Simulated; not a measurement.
# Screening in TaAgO3 (R3c), part 2 of 2

Wanted: ε∞ of TaAgO3 (R3c) from perturbation theory, a sum over states and the RPA step of G0W0, with cost.

Linear response on LDA, plane waves, PAW. Known limits of the many-body steps: not at the basis limit; d shell near the gap, gap tends to lie low; no spin-orbit coupling.

So far. Step 2 (Response to a homogeneous field): One over ε∞ averages 0.15, under the quarter of exact exchange in PBE0, which by this rule of thumb may open the gap too far. Step 3 (Independent-particle spectrum): The sum gives ε∞ = 7.17 and 7.02 without local fields.

In doubt: one-shot GW on d or f shells is unsure (step 4), so the values of those runs are not to be relied on.

## 4. RPA screening from the G0W0 run

Now the one-shot GW correction: screening in the RPA, then the self-energy of the levels asked for. This step takes PAW set soft_1 files.

This step: G0W0 on LDA, plane waves, PAW; PAW set soft_1.

Input file input.yaml:

```yaml
crystal:
  lattice:
    - [2.76405, 1.5958250116, 4.5719666667]
    - [-2.76405, 1.5958250116, 4.5719666667]
    - [0.0, -3.1916500231, 4.5719666667]
  atoms:
    - { symbol: Ta, position: [-0.0026386703, -0.0026386703, -0.0026386703] }
    - { symbol: Ta, position: [0.4973613297, 0.4973613297, 0.4973613297] }
    - { symbol: Ag, position: [0.2490011846, 0.2490011846, 0.2490011846] }
    - { symbol: Ag, position: [0.7490011846, 0.7490011846, 0.7490011846] }
    - { symbol: O, position: [0.8177770222, 0.6856263343, 0.2524341291] }
    - { symbol: O, position: [0.2524341291, 0.8177770222, 0.6856263343] }
    - { symbol: O, position: [0.6856263343, 0.2524341291, 0.8177770222] }
    - { symbol: O, position: [0.7524341291, 0.1856263343, 0.3177770222] }
    - { symbol: O, position: [0.1856263343, 0.3177770222, 0.7524341291] }
    - { symbol: O, position: [0.3177770222, 0.7524341291, 0.1856263343] }
kpoints:
  mp_grid: { grid: [4, 4, 4] }
hamiltonian:
  xc: lda
  pseudopotentials: { kind: paw, paw: { folder: soft_1 }, xc_functional: pbe }
scf:
  occupations: { method: fixed }
gw:
  n_empty_bands: 556
  ecut_chi: 160.0
  qp_bands: [v3, c3]
  qp_kpoints: band_edges
  screening: { model: contour_deformation }
```

Started as:

```bash
$ dft run input.yaml --threads 24 --pin off --max-ram 110592MiB --backend cuda --events-out ev --progress --plain --runs-dir out --devices 1 --max-vram 157GiB
```

Numbers of over 12 decimals in the logs are rounded to 6 here.

Log:

```text
GPUs: using 1 of 1 available (devices: 1).
[...]
Crystal: 10 atoms, lattice volume = 121.000 Å³
Basis set: ecut = 420 eV, 2361 PW (Γ)
Bands: 60, of which v1, the nominal top of the filled ones, is band 50 counted from 1 (49 counted from 0)
Symmetry: 6 space group operations
[...]
k-points: 13 of 64 (time reversal used)
[...]
4    51     13.7306   -13.8788    -4.8020   -19.6250  0.7774    14.6908    14.6748  root
     4    52     14.7774   -13.9895    -5.0167   -19.9624  0.7629    15.7547    15.7336  root
[...]
12    50     10.9163   -31.6078     4.8874   -26.1419  0.7327    10.3300    10.3378  root
    12    51     14.4893   -11.9651    -5.2025   -18.0749  0.7796    15.4140    15.3965  root
    12    52     14.4893   -11.9651    -5.2025   -18.0749  0.7796    15.4140    15.3965  root
    12    53     15.2872   -15.0205    -5.2972   -21.2973  0.7429    16.2953    16.2669  root
[key lines of the parts left out:]
SCF converged after 8 iterations
```

Run time: 20 s. Hardware: 1 × NVIDIA GB200 with 24 threads of Arm Neoverse V2, shared host; peak memory 2.5 GiB.

Numbers from this step:

```
bands summed                                 : 606
RPA ε∞ on this mesh (eigenvalues)            : 6.791, 6.918, 6.918
plane waves in the screening matrix          : 537
G0W0 gap on the mesh                         : 3.368 eV
k of the valence top                         : 0, 0, 0
k of the conduction bottom                   : 0, -0.5, -0.5
starting gap on the mesh                     : 1.865 eV
least direct G0W0 gap on the computed points : 3.395 eV
```

The gap on the mesh goes from 1.86 eV to 3.37 eV, a correction of +1.50 eV, though a band edge has moved to another state.

Mean over the mesh in bins of 0.25 1/Å. Static inverse dielectric function, diagonal against length of q+G:

length of q+G (Å⁻¹), static inverse dielectric function, diagonal and a bar from the least value:
```
     0.35      0.176 
     0.51      0.206 #
     0.73      0.253 ###
     0.96      0.308 #####
     1.24      0.376 ########
     1.49      0.440 ##########
     1.75      0.504 ############
     2.01      0.564 ###############
     2.26      0.620 #################
     2.51      0.671 ###################
     2.76      0.713 ####################
     3.00      0.751 ######################
     3.24      0.784 #######################
     3.50      0.813 ########################
     3.76      0.838 #########################
     4.01      0.859 ##########################
     4.26      0.876 ###########################
     4.51      0.892 ###########################
     4.75      0.906 ############################
     5.00      0.919 ############################
     5.25      0.930 #############################
     5.50      0.940 #############################
     5.75      0.949 #############################
     6.00      0.956 ##############################
     6.25      0.963 ##############################
     6.43      0.967 ##############################
```

## 5. The values together

Times are wall times on 1 × NVIDIA GB200 with 24 threads of Arm Neoverse V2, shared host, good to a factor of about two.

```
                                          method                            mesh  ε∞, low  middle  high  mean   time
perturbation theory (local fields and xc kernel)  6×6×6 (response on 216 points)     6.75    6.93  6.93  6.87  8.4 s
               sum over states (no local fields)                           6×6×6     7.02    7.17  7.17  7.12  4.4 s
           RPA with local fields, on the GW mesh                           4×4×4     6.79    6.92  6.92  6.88   20 s
```

## 6. Outcome

```yaml
perturbation_theory_local_fields_and_xc_kernel: 6.75, 6.93, 6.93
sum_over_states_no_local_fields: 7.02, 7.17, 7.17
rpa_with_local_fields_on_the_gw_mesh: 6.79, 6.92, 6.92
```

**Reading.** Mean Born effective charge: Ta1 8.63, Ag3 1.42, O5 -3.35 e. The most distinct maxima of the ε₂ (xx=yy) lie at 4.7 and 9.5 eV, the highest at 4.7 eV. Distinct peaks of the loss function (xx=yy) stand at 7.7, 13.3, 18.4 and 22.3 eV; the one at 22.3 eV is strongest. The sum without local fields gives 7.12 in the mean against 6.87 by perturbation theory; local fields lower ε∞ and the xc kernel gives part of it back, though the sum also carries the error of its own mesh. The RPA values on the 4×4×4 mesh average 1.00 times those of perturbation theory (means 6.88 and 6.87). Without the xc kernel RPA should lie a little lower; here the means agree. LDA usually puts the gap too low, which tends to raise ε∞. Ions are clamped, so the lattice part of the static constant is not in these numbers.

[Paths, hosts, dates, memory and timing lines, banners, echoed tables and standing remarks are left out of the program output.]

[Logs are printed without paths, hosts, clocks, repeated set-up lines and the standing remarks that a program may print on its own settings, such as how far it seeks lower states.]

[Runs of the session that timed out or met a known fault of the program may be left out.]

[Cells called generated may have been cut or substituted from an entry of the Crystallography Open Database or the Materials Project.]

[Hosts, paths, dates, database ids (printed as entryN), source tags and the programs' standing remarks are cut or masked in the printed files.]
